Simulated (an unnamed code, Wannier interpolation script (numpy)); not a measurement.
# LuHg: Hall response under strain

How sensitive is the Hall response of LuHg to the lattice?

Method: PBE, plane waves, spinors with spin–orbit coupling; Wannier interpolation on the unnamed code's states.

This is a report of a sequence of runs, with most program output left out.

**1. The starting structure**

It takes space group Pm-3m (No. 221, cubic). The conventional cell has a = 3.607 Å, b = 3.607 Å, c = 3.607 Å, α = 90.00°, β = 90.00°, γ = 90.00°. Nearest to Lu lie 8 Hg at 3.12 Å. Hg has 8 Lu at 3.12 Å nearest. Farther neighbours are not listed.

The cell is taken from the Crystallography Open Database. 

**2. SCF on spinors, the unnamed code**

Without spin–orbit coupling the spin Hall conductivity of a non-magnetic crystal vanishes, so the run uses two-component states. It also sets the energy scale for the windows of the Wannier step. A path through the zone is solved too, as a test for the model.

input.yaml

```yaml
crystal:
  lattice:
    - [3.607, 0.0, 0.0]
    - [0.0, 3.607, 0.0]
    - [0.0, 0.0, 3.607]
  atoms:
    - { symbol: Lu, position: [0.5, 0.5, 0.5] }
    - { symbol: Hg, position: [0.0, 0.0, 0.0] }
kpoints:
  mp_grid: { grid: [6, 6, 6] }
  band_path:
    path:
      - [0.0, 0.0, 0.0]
      - [0.0, 0.5, 0.0]
      - [0.5, 0.5, 0.0]
      - [0.0, 0.0, 0.0]
      - [0.5, 0.5, 0.5]
      - [0.0, 0.5, 0.0]
    npoints: 15
scf:
  occupations: { method: fermi_dirac, width: 0.05 }
  n_extra_bands: 23
  max_iter: 120
hamiltonian:
  xc: pbe
magnetization:
  noncollinear: true
  spin_orbit: true
output:
  write_bands: true
  eigenvalues: true
checkpoint:
  write: ck
```

Command:

```bash
> dft run input.yaml --threads 4 --pin off --max-ram 9216MiB --backend cpu --events-out ev --progress --plain --runs-dir out
```

Run time: 8.7 s. Hardware: 4 threads of Intel Xeon Platinum 8488C (Sapphire Rapids), shared host; peak memory 0.7 GiB; 32 s of CPU time.

Numbers from this step:

```
Fermi energy : 16.92 eV
```

The run, held to time reversal, converged; its Fermi energy lies at 16.92 eV on this program's zero.

**3. Overlaps and projections**

Hall sums need up to millions of k-points, far too many to solve directly. Wannier functions carry the Hamiltonian from a coarse mesh to any point. States in the frozen window are kept exactly on the mesh, and the wide outer window gives the s and p orbitals states to project on.

Trial orbitals: Lu 6s, Lu 6p, Lu 5d, Lu 4f, Hg 6s, Hg 6p and Hg 5d (50 spinor functions). The windows are counted from the Fermi energy of the run before: outer to 30.4 eV above it, frozen to 3.0 eV.

input.yaml, the sections that differ from step 2:

```yaml
kpoints:
  mp_grid: { grid: [6, 6, 6] }
checkpoint:
  read: ck
output:
  wannier:
    kmesh: [4, 4, 4]
    projections:
      - { species: Lu, l: s, shell: 6 }
      - { species: Lu, l: p, shell: 6 }
      - { species: Lu, l: d, shell: 5 }
      - { species: Lu, l: f, shell: 4 }
      - { species: Hg, l: s, shell: 6 }
      - { species: Hg, l: p, shell: 6 }
      - { species: Hg, l: d, shell: 5 }
    seedname: w
    disentanglement: { window: [7.92, 47.28], frozen_window: [7.92, 19.92] }
# crystal, scf, hamiltonian, magnetization: as in step 2
```

It took 10 s on 4 threads; peak memory 0.77 GiB; 30 s of CPU time.

The run warns that some states missed the solver's threshold; the test on the path below shows whether that reached the model.

The run wrote the overlaps, projections and energies for the next step.

**4. Sums over the zone**

Now the model is summed over the zone. Several meshes show the convergence; the finer ones use the symmetry of the state to skip equivalent points.

A script picks the subspace from the projections, lowers the spread by a short descent, and takes spin and orbital operators from the orthonormalised projections. Pairs of states closer than 0.02 eV are damped in the spin and orbital sums (the key broadening serves the optics alone). Meshes are rounded to multiples of the Wannier mesh, and the results are averaged over the point group, which imposes its zeros and equalities. The tops of the windows are set anew from the energies on the Wannier mesh. The key l_leaves_out drops the listed p shells from the orbital operator. 

berry.in

```
seed = w
model = projections
fermi_energy = 16.92245
temperature = 100
threads = 4
electrons = 29
meshes = 20 20 20  48 48 48  68 68 68
reduce_mesh = true
outer_window = 7.92 46.49
frozen_window = 7.92 19.92
subspace_iterations = 15
spread_steps = 150
start = atomic
l_leaves_out = 2 6  # p shells of the metals
broadening = 0.05
bands_file = bands.tsv
path = 0 0 0  0 0.5 0  0.5 0.5 0  0 0 0  0.5 0.5 0.5  0 0.5 0
check_window = 1.5
```

Command:

```bash
> python berry.py berry.in
```

Run time: 72 s. Hardware: 4 threads; peak memory 0.47 GiB.

Counting electrons on the dense mesh moves the Fermi energy by -94 meV from the typed one; the mesh and smearing of the self-consistent run and the miss of the model all enter. All sums of the script use the moved value.

The model follows the run's bands within 1.5 eV of the Fermi energy to 21 meV r.m.s. and 80 meV at worst, inside the 50 and 400 meV that were set as limits.

On the meshes from coarse to fine the spin Hall component z:xy at 100 K reads 258, 265 and 274 (hbar/e) S/cm. The last step changes it by about 3 %, in the same direction as the step before and not much less, so it is still drifting.

T = 100 K, mesh [68, 68, 68]. Table of spin Hall conductivity, z:xy = x:yz = y:zx by shift of the Fermi energy, zero at the neutral filling:

shift of the Fermi energy (eV), spin Hall conductivity, z:xy = x:yz = y:zx ((hbar/e) S/cm) and a bar from the least value:
```
    -1.50         48 #######################
    -1.35         34 #######################
    -1.20         29 #######################
    -1.05         54 #######################
    -0.95        152 ##########################
    -0.80        292 #############################
    -0.65        307 ##############################
    -0.50        313 ##############################
    -0.35        312 ##############################
    -0.20        309 ##############################
    -0.05        282 #############################
     0.00        274 #############################
     0.05        230 ############################
     0.20         51 #######################
     0.35       -123 ###################
     0.50        -96 ####################
     0.65       -431 ###########
     0.80        -52 #####################
     0.95        -93 ####################
     1.05       -205 #################
     1.20       -345 #############
     1.35       -569 ########
     1.50       -878
```

**5. The state with spin–orbit coupling, the unnamed code**

The cell is changed (volume strain -0.060, counted from the unstrained cell), and the chain is run anew.

The cell differs from the one that the last finished run ended in (a 3.607 → 3.533 Å, b 3.607 → 3.533 Å, c 3.607 → 3.533 Å).

input.yaml, the sections that differ from step 3:

```yaml
crystal:
  lattice:
    - [3.53336709, 0.0, 0.0]
    - [0.0, 3.53336709, 0.0]
    - [0.0, 0.0, 3.53336709]
  atoms:
    - { symbol: Lu, position: [0.5, 0.5, 0.5] }
    - { symbol: Hg, position: [0.0, 0.0, 0.0] }
kpoints:
  mp_grid: { grid: [6, 6, 6] }
  band_path:
    path:
      - [0.0, 0.0, 0.0]
      - [0.0, 0.5, 0.0]
      - [0.5, 0.5, 0.0]
      - [0.0, 0.0, 0.0]
      - [0.5, 0.5, 0.5]
      - [0.0, 0.5, 0.0]
    npoints: 15
output:
  write_bands: true
  eigenvalues: true
checkpoint:
  write: ck
# scf, hamiltonian, magnetization: as in step 3
```

Command:

```bash
> dft run input.yaml --threads 4 --pin off --max-ram 9216MiB --backend cpu --events-out ev --progress --plain --runs-dir out
```

The job ended after 7.6 s (4 threads; peak memory 0.69 GiB).

Numbers from this step:

```
Fermi energy : 18.16 eV
```

The run, held to time reversal, converged; its Fermi energy lies at 18.16 eV on this program's zero.

**6. Wannier functions**

The Wannier step is made anew for this run.

Trial orbitals: Lu 6s, Lu 6p, Lu 5d, Lu 4f, Hg 6s, Hg 6p and Hg 5d (50 spinor functions). The windows are counted from the Fermi energy of the run before: outer to 31.6 eV above it, frozen to 3.0 eV.

input.yaml, the sections that differ from step 5:

```yaml
kpoints:
  mp_grid: { grid: [6, 6, 6] }
checkpoint:
  read: ck
output:
  wannier:
    kmesh: [4, 4, 4]
    projections:
      - { species: Lu, l: s, shell: 6 }
      - { species: Lu, l: p, shell: 6 }
      - { species: Lu, l: d, shell: 5 }
      - { species: Lu, l: f, shell: 4 }
      - { species: Hg, l: s, shell: 6 }
      - { species: Hg, l: p, shell: 6 }
      - { species: Hg, l: d, shell: 5 }
    seedname: w
    disentanglement:
      window: [8.8, 49.79]
      frozen_window: [8.8, 21.16]
      conv_tol: 1.0e-07
      mix: 1.0
    minimise: true
    conv_tol: 1.0e-05
    max_iter: 1500
    write_tb: true
# crystal, scf, hamiltonian, magnetization: as in step 5
```

Run time: 15 s. Hardware: 4 threads; peak memory 0.76 GiB; 42 s of CPU time.

Numbers from this step:

```
gauge-invariant spread                         : 36.81 Å²
total spread                                   : 45.44 Å²
line searches of the spread                    : 96
subspace iterations                            : 54
mean miss of frozen states between mesh points : 0.003968 eV
```

The run warns that some states missed the solver's threshold; the test on the path below shows whether that reached the model.

**7. Berry-phase sums**

The script again builds its own model from the overlaps and sums it.

berry.in

```
seed = w
model = projections
fermi_energy = 18.15807
temperature = 100
threads = 4
electrons = 29
meshes = 20 20 20  40 40 40  60 60 60
reduce_mesh = true
outer_window = 8.8 48.93
frozen_window = 8.8 21.16
subspace_iterations = 15
spread_steps = 150
start = atomic
broadening = 0.1
bands_file = bands.tsv
path = 0 0 0  0 0.5 0  0.5 0.5 0  0 0 0  0.5 0.5 0.5  0 0.5 0
check_window = 1.5
```

Command:

```bash
> python berry.py berry.in
```

Run time: 63 s. Hardware: 4 threads; peak memory 0.47 GiB; 2.7 min of CPU time.

Counting electrons on the dense mesh moves the Fermi energy by -80 meV from the typed one; the mesh and smearing of the self-consistent run and the miss of the model all enter. All sums of the script use the moved value.

The model follows the run's bands within 1.5 eV of the Fermi energy to 25 meV r.m.s. and 91 meV at worst, inside the 50 and 400 meV that were set as limits.

On the meshes from coarse to fine the spin Hall component z:xy at 100 K reads 266, 270 and 262 (hbar/e) S/cm. The last step changes it by about 3 %.

**8. SCF on spinors, the unnamed code**

The cell is changed (axial strain +0.040, counted from the unstrained cell), and the chain is run anew.

The cell differs from the one that the last finished run ended in (c 3.533 → 3.751 Å; other edges change by under 0.2 %).

input.yaml, the sections that differ from step 6:

```yaml
crystal:
  lattice:
    - [3.5369545, 0.0, 0.0]
    - [0.0, 3.5369545, 0.0]
    - [0.0, 0.0, 3.75128]
  atoms:
    - { symbol: Lu, position: [0.5, 0.5, 0.5] }
    - { symbol: Hg, position: [0.0, 0.0, 0.0] }
kpoints:
  mp_grid: { grid: [6, 6, 6] }
  band_path:
    path:
      - [0.0, 0.0, 0.0]
      - [0.0, 0.5, 0.0]
      - [0.5, 0.5, 0.0]
      - [0.0, 0.0, 0.0]
      - [0.0, 0.0, 0.5]
      - [0.0, 0.5, 0.5]
    npoints: 15
output:
  write_bands: true
  eigenvalues: true
checkpoint:
  write: ck
# scf, hamiltonian, magnetization: as in step 6
```

Command:

```bash
> dft run input.yaml --threads 4 --pin off --max-ram 9216MiB --backend cpu --events-out ev --progress --plain --runs-dir out
```

Elapsed: 10 s, on 4 threads; peak memory 0.71 GiB.

Numbers from this step:

- Fermi energy: 16.90 eV

The run, held to time reversal, converged; its Fermi energy lies at 16.90 eV on this program's zero.

**9. Wannier functions**

Trial orbitals: Lu 6s, Lu 6p, Lu 5d, Lu 4f, Hg 6s, Hg 6p and Hg 5d (50 spinor functions). The windows are counted from the Fermi energy of the run before: outer to 30.4 eV above it, frozen to 3.0 eV.

input.yaml, the sections that differ from step 8:

```yaml
kpoints:
  mp_grid: { grid: [6, 6, 6] }
checkpoint:
  read: ck
output:
  wannier:
    kmesh: [4, 4, 4]
    projections:
      - { species: Lu, l: s, shell: 6 }
      - { species: Lu, l: p, shell: 6 }
      - { species: Lu, l: d, shell: 5 }
      - { species: Lu, l: f, shell: 4 }
      - { species: Hg, l: s, shell: 6 }
      - { species: Hg, l: p, shell: 6 }
      - { species: Hg, l: d, shell: 5 }
    seedname: w
    disentanglement: { window: [7.91, 47.25], frozen_window: [7.91, 19.9] }
# crystal, scf, hamiltonian, magnetization: as in step 8
```

Run time: 14 s. Hardware: 4 threads; peak memory 0.78 GiB; 45 s of CPU time.

The run warns that some states missed the solver's threshold; the test on the path below shows whether that reached the model.

The run wrote the overlaps, projections and energies for the next step.

**10. Interpolation on dense meshes**

berry.in

```
seed = w
model = projections
fermi_energy = 16.89796
temperature = 100
threads = 4
electrons = 29
meshes = 16 16 16  32 32 32  48 48 48
reduce_mesh = true
outer_window = 7.91 46.74
frozen_window = 7.91 19.90
subspace_iterations = 15
spread_steps = 150
start = atomic
l_leaves_out = 2 6  # p shells of the metals
broadening = 0.05
bands_file = bands.tsv
path = 0 0 0  0 0.5 0  0.5 0.5 0  0 0 0  0 0 0.5  0 0.5 0.5
check_window = 1.5
```

Command:

```bash
> python berry.py berry.in
```

Elapsed: 68 s, on 4 threads; peak memory 0.48 GiB.

Counting electrons on the dense mesh moves the Fermi energy by -73 meV from the typed one; the mesh and smearing of the self-consistent run and the miss of the model all enter. All sums of the script use the moved value.

The model follows the run's bands within 1.5 eV of the Fermi energy to 17 meV r.m.s. and 73 meV at worst, inside the 50 and 400 meV that were set as limits.

On the meshes from coarse to fine the spin Hall component z:xy at 100 K reads 318, 391 and 376 (hbar/e) S/cm. The last step changes it by about 4 %.

**11. The runs together**

```csv
run,spin Hall conductivity ((hbar/e) S/cm),"miss along the path near the Fermi energy, r.m.s. (eV)",core-minutes
unstrained,274,0.0208,6.1
volume strain -0.060,262,0.0250,5.7
axial strain +0.040,376,0.0166,6.1
```

The runs together, line z:xy. Spin Hall conductivity, z:xy against shift of the Fermi energy, zero at the neutral filling; values in (hbar/e) S/cm:

```csv
shift of the Fermi energy (eV),unstrained,volume strain -0.060,axial strain +0.040
-1.50,48.4,52.6,131
-1.40,38.3,54.1,120
-1.35,33.9,45.8,118
-1.25,26.1,53.6,100
-1.20,28.6,52.4,95.7
-1.10,35.2,72.6,73.6
-1.00,100,140,60.2
-0.95,152,186,46.4
-0.85,279,302,71.3
-0.75,300,322,153
-0.70,308,330,215
-0.60,312,339,284
-0.55,307,340,300
-0.45,312,346,314
-0.35,312,342,337
-0.30,311,340,351
-0.20,309,335,360
-0.10,300,312,392
-0.05,282,288,383
0.00,274,262,376
0.05,230,225,374
0.10,193,182,326
0.20,50.8,49.5,209
0.30,-96.9,-107,93.3
0.35,-123,-137,31.2
0.45,-118,-133,-29.7
0.55,-116,-226,-70.6
0.60,-274,-477,-49.9
0.70,-221,-160,-54.7
0.75,-87,-94.1,-144
0.85,-50,-70.3,-195
0.95,-93,-107,-79.6
1.00,-145,-152,-93.2
1.10,-250,-248,-145
1.20,-345,-326,-265
1.25,-410,-370,-339
1.35,-569,-487,-524
1.40,-658,-549,-626
1.50,-878,-710,-869
```

The three components z:xy, x:yz and y:zx, in (ħ/e) S/cm:

```csv
run,z:xy,x:yz,y:zx
unstrained,274,274,274
volume strain -0.060,262,262,262
axial strain +0.040,376,236,208
```

**12. Results**

| Quantity | Value |
| --- | --- |
| spin Hall conductivity z:xy, unstrained | 274 (hbar/e) S/cm |
| spin Hall conductivity z:xy, volume strain -0.060 | 262 (hbar/e) S/cm |
| spin Hall conductivity z:xy, axial strain +0.040 | 376 (hbar/e) S/cm |

The component that moves most, z:xy, spans 262 to 376 (ħ/e) S/cm over the 3 runs whose values stand. Atoms moved with the cell and were not relaxed. The key l_leaves_out is set in some of the runs alone, so the orbital Hall values in their logs rest on different operators. Some of the Wannier steps also ran the program's own minimisation, which adds to their cost and isn't used in the sums. Axial strain changes the main axis by the stated share at fixed volume. Only the intrinsic part is computed; wherever there are carriers, scattering adds side-jump and skew parts of either sign.

[Logs and program files are shortened in this print: banners, set-up blocks, solver, clock and traceback lines can be left out without a mark of their own.]

[Logs are printed without paths, hosts, clocks, repeated set-up lines and the standing remarks that a program may print on its own settings, such as how far it seeks lower states.]

[Hosts, paths, dates, database ids (printed as entryN), source tags and the programs' standing remarks are cut or masked in the printed files.]

[Where a cell is said to come from a database of computed structures, the database is the Materials Project.]

[Lattice constants of own cells that a recipe calls measured were typed without a cited source.]
